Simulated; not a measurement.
# Monolayer T-CdI2: surface electronic structure, part 3 of 4

Aim: the bands that angle-resolved photoemission would see on monolayer T-CdI2, and the vacuum level.

DFT, PBEsol, plane-wave PAW, default files, scalar-relativistic (the session's first sound run).

So far, gap on the k-mesh (eV): step 2 (relaxing the atoms) 2.58; step 3 (bands by layer) 2.58.

**4. With spin–orbit coupling**

This step: DFT, PBEsol, plane-wave PAW, default files, with spin-orbit coupling.

Spin–orbit coupling splits and shifts levels of heavy atoms, so the bands are solved again with spinors.

input.yaml

```yaml
crystal:
  lattice:
    - [4.332251713, 3.0e-10, 0.0]
    - [-2.1661258567, 3.7518400389, 0.0]
    - [0.0, 0.0, 18.4559570948]
  atoms:
    - { symbol: I, position: [0.0, 0.0, 0.5887722699] }
    - { symbol: Cd, position: [0.3333333333, 0.6666666667, 0.5] }
    - { symbol: I, position: [0.6666666667, 0.3333333333, 0.4112277301] }
kpoints:
  mp_grid: { grid: [6, 6, 1] }
  band_path:
    path:
      - [0.3333333333333, 0.3333333333333, 0.0]
      - [0.0, 0.0, 0.0]
      - [0.5, 0.0, 0.0]
      - [0.3333333333333, 0.3333333333333, 0.0]
    npoints: 20
scf:
  occupations: { method: fermi_dirac, width: 0.02 }
  n_extra_bands: 16
hamiltonian:
  xc: pbesol
  pseudopotentials: { kind: paw_fr }
output:
  forces: true
  write_potential: true
  volumetric_format: []
  fatbands: true
magnetization:
  noncollinear: true
  spin_orbit: true
```

On the command line:

```console
$ dft run input.yaml --threads 2 --pin off --max-ram 4096MiB --backend cpu --events-out ev --progress --plain --runs-dir out
```

Numbers of over 12 decimals in the logs are rounded to 6 here.

What it wrote:

```text
[...]
non-collinear run that drives no moment, with spin-orbit: no starting moment large enough to seed its density (crystal.atoms[].spin), no starting occupations that ask for one, no magnetisation constraint and no magnetic field, so the semilocal B_xc is pinned to zero
Crystal: 3 atoms, lattice volume = 299.982 Å³
Basis set: ecut = 420 eV, 5899 PW (Γ), exchange–correlation on 60×60×250 points (8 copies of the dense FFT grid, shifted against one another)
Bands: 70, of which v1, the nominal top of the filled ones, is band 54 counted from 1 (53 counted from 0)
Symmetry: 12 space group operations + 12 with time reversal
[...]
k-points: 7 of 36
Projection manifold: j_resolved (fully-relativistic pseudo-atomic orbitals)
[...]
SCF iter   1: F=—  HF=-23059.210490 eV  |F-HF|=—  |Δ(HF+E_count)|=         —  Δρ=1.18e-2  dr2=1.04e0  dr2_m=0.00e0 (ungated)  ethr=1.99e-3  |M|=0.00e0 ∫|m|=0.00e0 μB  |m|>n=0.0e0 m-floor=0.0e0 τ_xc=0.0e0  β_m=0.30  ⟨swp⟩=2.9  Hψ=1867  notcnv=0
[...]
spin=Noncollinear: Resta preconditioning applied to the charge; magnetization (m_x, m_y, m_z) channels mix plain (no charge-response kernel on spin).
SCF iter   2: F=—  HF=-23058.948075 eV  |F-HF|=—  |Δ(HF+E_count)|=   2.62e-1  Δρ=7.05e-3  dr2=2.62e-1  dr2_m=0.00e0 (ungated)  ethr=1.92e-3  |M|=0.00e0 ∫|m|=0.00e0 μB  |m|>n=0.0e0 m-floor=0.0e0 τ_xc=0.0e0  β_m=0.44  ⟨swp⟩=3.1  Hψ=361  notcnv=0
[...]
SCF iter   8: F=-23058.868978 eV  HF=-23058.868978 eV  |F-HF|=4.72e-9  |Δ(HF+E_count)|=   1.10e-7  Δρ=1.43e-6  dr2=5.26e-9  dr2_m=0.00e0 (ungated)  ethr=1.85e-10  |M|=0.00e0 ∫|m|=0.00e0 μB  |m|>n=0.0e0 m-floor=0.0e0 τ_xc=0.0e0  ⟨swp⟩=18.4  Hψ=1922  notcnv=0
SCF 1 converged in 8 iterations: F = -23058.868978 eV  dr2 = 5.26e-9
[...]
SCF converged after 8 iterations
Magnetization: |M| = 0.0000 μB,  M = (+0.0000, +0.0000, +0.0000) μB
Absolute magnetization: 0.0000 μB (∫|m|)
  site 0: m = (+0.0000, +0.0000, +0.0000) μB, |m| = 0.0000 μB  (R = 1.23 Å)
  site 1: m = (+0.0000, +0.0000, +0.0000) μB, |m| = 0.0000 μB  (R = 1.23 Å)
  site 2: m = (+0.0000, +0.0000, +0.0000) μB, |m| = 0.0000 μB  (R = 1.23 Å)
Free energy (F): -23058.868978 eV
[...]
Internal energy: -23058.868978 eV  (E = F + TS)
E sigma→0 (E₀):  -23058.868978 eV
Fermi energy:    -0.589695 eV
[...]
--- Forces (eV/Å), atoms counted from 1 ---
  atom   1  I     -0.00000000    -0.00000000     0.07975612
  atom   2  Cd     0.00000000     0.00000000     0.00000000
  atom   3  I      0.00000000     0.00000000    -0.07975612
  max |Σ_I F_I| component: 2.31e-18 eV/Å
--- Band table (eV; the first three rows and the last of 7) ---
  k-point 0: bands = [... 50 lower, -1.9973, -1.9973, -1.7305, -1.7305, 0.8265, 0.8265, 2.3210, 2.3210, ... 12 higher]
  k-point 1: bands = [... 50 lower, -2.3525, -2.3525, -1.8878, -1.8878, 1.3228, 1.3228, 2.9820, 2.9820, ... 12 higher]
  k-point 2: bands = [... 50 lower, -2.5396, -2.5396, -1.8945, -1.8945, 0.9272, 0.9272, 3.1961, 3.1961, ... 12 higher]
  k-point 6: bands = [... 50 lower, -2.4843, -2.4843, -2.3024, -2.3024, 1.3070, 1.3070, 4.3915, 4.3915, ... 12 higher]
```

Elapsed: 3.4 min, on 2 threads of Arm Neoverse V2, shared host; peak memory 1.6 GiB.

Numbers from this step:

* free energy: -23058.8690 eV
* Fermi energy: -0.5897 eV
* gap on the k-mesh: 2.304 eV
* gap on the path: 2.304 eV
* least direct gap on the path: 2.475 eV
* valence top on path: 0 eV
* ionisation potential, upper face: 6.164 eV
* upper vacuum level less the lowest empty level (Kohn–Sham affinity): 3.861 eV
* ionisation potential, lower face: 6.164 eV

The electronic bands at the labelled points (eV, zero at the valence-band maximum; v1 is the highest filled band, c1 the lowest empty one):

| point | v4 | v3 | v2 | v1 | c1 | c2 |
| --- | --- | --- | --- | --- | --- | --- |
| K | -0.75 | -0.75 | -0.57 | -0.57 | 3.04 | 3.04 |
| halfway | -0.71 | -0.71 | -0.33 | -0.33 | 3.11 | 3.11 |
| Γ | -0.27 | -0.27 | 0.00 | 0.00 | 2.56 | 2.56 |
| halfway | -0.76 | -0.76 | -0.16 | -0.16 | 2.97 | 2.97 |
| M | -0.88 | -0.88 | -0.17 | -0.17 | 2.30 | 2.30 |
| halfway | -0.83 | -0.83 | -0.40 | -0.40 | 2.76 | 2.76 |
| K | -0.75 | -0.75 | -0.57 | -0.57 | 3.04 | 3.04 |

Side by side:

| quantity | this run | base run | difference |
| --- | --- | --- | --- |
| ionisation potential, upper face (eV) | 6.164 | 6.4774 | -0.313 |
| upper vacuum level less the lowest empty level (Kohn–Sham affinity) (eV) | 3.8605 | 3.8953 | -0.0348 |
| gap on the k-mesh (eV) | 2.3035 | 2.5821 | -0.279 |

One result that differs is the gap on the k-mesh, 2.30 eV against 2.58 eV.

**5. Maps in the surface zone**

This step: DFT, PBEsol, plane-wave PAW, default files, scalar-relativistic.

Analysers record intensity over the zone at fixed energy, so the same weights are taken on a square grid of wave vectors.

input.yaml

```yaml
crystal:
  lattice:
    - [4.332251713, 3.0e-10, 0.0]
    - [-2.1661258567, 3.7518400389, 0.0]
    - [0.0, 0.0, 18.4559570948]
  atoms:
    - { symbol: I, position: [0.0, 0.0, 0.5887722699] }
    - { symbol: Cd, position: [0.3333333333, 0.6666666667, 0.5] }
    - { symbol: I, position: [0.6666666667, 0.3333333333, 0.4112277301] }
kpoints:
  mp_grid: { grid: [6, 6, 1] }
scf:
  occupations: { method: fermi_dirac, width: 0.02 }
  n_extra_bands: 8
hamiltonian:
  xc: pbesol
  pseudopotentials: { kind: paw }
output:
  forces: true
  write_potential: true
  volumetric_format: []
  eigenstates:
    kpoints:
      - [0.2842998, -0.2619645, 0.0]
      - [0.3558698, -0.2977495, 0.0]
      - [0.4274398, -0.3335345, 0.0]
      - [0.4990098, -0.3693195, 0.0]
      - [-0.4294201, -0.4051045, 0.0]
      - [-0.3578501, -0.4408895, 0.0]
      # [... 113 more points ...]
      - [-0.07157, 0.035785, 0.0]
      - [0.0, 0.0, 0.0]
    e_range: [-3.0, 1.5]
    unfold:
      supercell_matrix: [[1, 0, 0], [0, 1, 0], [0, 0, 1]]
      layers:
        axis: 3
        edges: [0.189641, 0.429778, 0.453183, 0.546817, 0.570222, 0.810359]
```

What it wrote:

```text
[...]
Crystal: 3 atoms, lattice volume = 299.982 Å³
Basis set: ecut = 420 eV, 5899 PW (Γ), exchange–correlation on 60×60×250 points (8 copies of the dense FFT grid, shifted against one another)
Bands: 35, of which v1, the nominal top of the filled ones, is band 27 counted from 1 (26 counted from 0)
Symmetry: 12 space group operations
[...]
k-points: 7 of 36
[...]
SCF iter   1: F=—  HF=-23050.273445 eV  |F-HF|=—  |Δ(HF+E_count)|=         —  Δρ=1.92e-3  dr2=1.12e-2  ethr=1.77e-3  ⟨swp⟩=11.7  Hψ=1367  notcnv=0
[...]
SCF iter   7: F=-23050.270772 eV  HF=-23050.270772 eV  |F-HF|=1.94e-9  |Δ(HF+E_count)|=   3.63e-7  Δρ=6.82e-7  dr2=1.92e-9  ethr=1.85e-10  ⟨swp⟩=18.0  Hψ=1849  notcnv=0
SCF 1 converged in 7 iterations: F = -23050.270772 eV  dr2 = 1.92e-9
[...]
SCF converged after 7 iterations
Free energy (F): -23050.270772 eV
[...]
Internal energy: -23050.270772 eV  (E = F + TS)
E sigma→0 (E₀):  -23050.270772 eV
Fermi energy:    -0.740486 eV
[...]
--- Forces (eV/Å), atoms counted from 1 ---
  atom   1  I     -0.00000000    -0.00000000     0.06803587
  atom   2  Cd     0.00000000     0.00000000     0.00000000
  atom   3  I      0.00000000     0.00000000    -0.06803587
  max |Σ_I F_I| component: 1.39e-17 eV/Å
--- Band table (eV; the first three rows and the last of 7) ---
  k-point 0: bands = [... 23 lower, -2.3621, -2.3621, -2.0761, -2.0761, 0.7958, 2.3189, 4.0767, 4.0836, ... 4 higher]
  k-point 1: bands = [... 23 lower, -2.7230, -2.6602, -2.5030, -2.0392, 1.2964, 2.9844, 3.7451, 4.2936, ... 4 higher]
  k-point 2: bands = [... 23 lower, -3.2990, -3.2284, -2.3560, -2.1125, 0.9009, 3.1942, 4.3406, 4.9969, ... 4 higher]
  k-point 6: bands = [... 23 lower, -4.2999, -3.8867, -2.4374, -2.4374, 1.2937, 4.4200, 4.4200, 5.6455, ... 4 higher]
```

Elapsed: 26 s, on 2 threads; peak memory 0.87 GiB.

This step gave:

```
free energy                                                         : -23050.2708 eV
Fermi energy                                                        : -0.7405 eV
gap on the k-mesh                                                   : 2.582 eV
ionisation potential, upper face                                    : 6.477 eV
upper vacuum level less the lowest empty level (Kohn–Sham affinity) : 3.895 eV
ionisation potential, lower face                                    : 6.477 eV
```

A(k, E = -0.30 eV), top over kx and ky. Zero: valence-band maximum; centre [0, 0, 0]; axes [1, 0, 0], [0, 1, 0].

Values in eV⁻¹, 12 rows by 16 columns, each cell a mean:
```
0.88 0.91 0.87 0.94 0.83 0.69 0.86 1.01 1.01 0.86 0.69 0.83 0.94 0.87 0.91 0.88
1.10 0.71 0.61 0.85 0.92 0.88 1.07 1.06 1.06 1.07 0.88 0.92 0.85 0.61 0.71 1.10
0.86 0.93 0.97 1.02 0.81 0.64 0.81 0.99 0.99 0.81 0.64 0.81 1.02 0.97 0.93 0.86
0.93 0.97 0.98 1.08 0.93 0.74 0.88 0.86 0.86 0.88 0.74 0.93 1.08 0.98 0.97 0.93
0.69 1.04 1.12 0.98 0.88 0.83 1.17 1.01 1.01 1.17 0.83 0.88 0.98 1.12 1.04 0.69
0.87 0.90 0.75 0.72 0.94 0.98 1.01 1.35 1.35 1.01 0.98 0.94 0.72 0.75 0.90 0.87
0.87 0.90 0.75 0.72 0.94 0.98 1.01 1.35 1.35 1.01 0.98 0.94 0.72 0.75 0.90 0.87
0.69 1.04 1.12 0.98 0.88 0.83 1.17 1.01 1.01 1.17 0.83 0.88 0.98 1.12 1.04 0.69
0.93 0.97 0.98 1.08 0.93 0.74 0.88 0.86 0.86 0.88 0.74 0.93 1.08 0.98 0.97 0.93
0.86 0.93 0.97 1.02 0.81 0.64 0.81 0.99 0.99 0.81 0.64 0.81 1.02 0.97 0.93 0.86
1.10 0.71 0.61 0.85 0.92 0.88 1.07 1.06 1.06 1.07 0.88 0.92 0.85 0.61 0.71 1.10
0.88 0.91 0.87 0.94 0.83 0.69 0.86 1.01 1.01 0.86 0.69 0.83 0.94 0.87 0.91 0.88
```
Columns: kx (Å⁻¹) from -1.04 to 1.04; rows upwards: ky (Å⁻¹) from -1.04 to 1.04.

A(k, E = -0.80 eV), top over kx and ky. Zero: valence-band maximum; centre [0, 0, 0]; axes [1, 0, 0], [0, 1, 0].

Ten even steps from '_' (0.17 eV⁻¹) to '@' (1.42 eV⁻¹):
```
::__________....__________....__________::
==::..______________________________..::==
::++::..__________________________..::++::
++::__________________________________::++
..__________....__________....__________..
..____________::::..__..::::____________..
______________====++--++====______________
..__________..++..::@@::..++..__________..
..__________..##==##++##==##..__________..
__________::++======::======++::__________
______..::++::..@@::..::@@..::++::..______
__________::++======::======++::__________
..__________..##==##++##==##..__________..
..__________..++..::@@::..++..__________..
______________====++--++====______________
..____________::::..__..::::____________..
..__________....__________....__________..
++::__________________________________::++
::++::..__________________________..::++::
==::..______________________________..::==
::__________....__________....__________::
```
Columns: kx (Å⁻¹) from -1.04 to 1.04; rows upwards: ky (Å⁻¹) from -1.04 to 1.04.

In the map at -0.30 eV the intensity peaks 0.00 Å⁻¹ from the map's centre (the map runs past the first zone), and 97 % of the points pass 30 % of that peak; the grid step of 0.10 Å⁻¹ is coarse against sharp contours.

(Part 3 of 4 ends here.)

[Logs are printed without paths, hosts, clocks, repeated set-up lines and the standing remarks that a program may print on its own settings, such as how far it seeks lower states.]

[Hosts, paths, dates, database ids (printed as entryN), source tags and the programs' standing remarks are cut or masked in the printed files.]

[Maps of the electrostatic potential energy from the program leave out the sawtooth potential of an applied field or a dipole correction, so their vacuum need not be flat; work functions include it.]
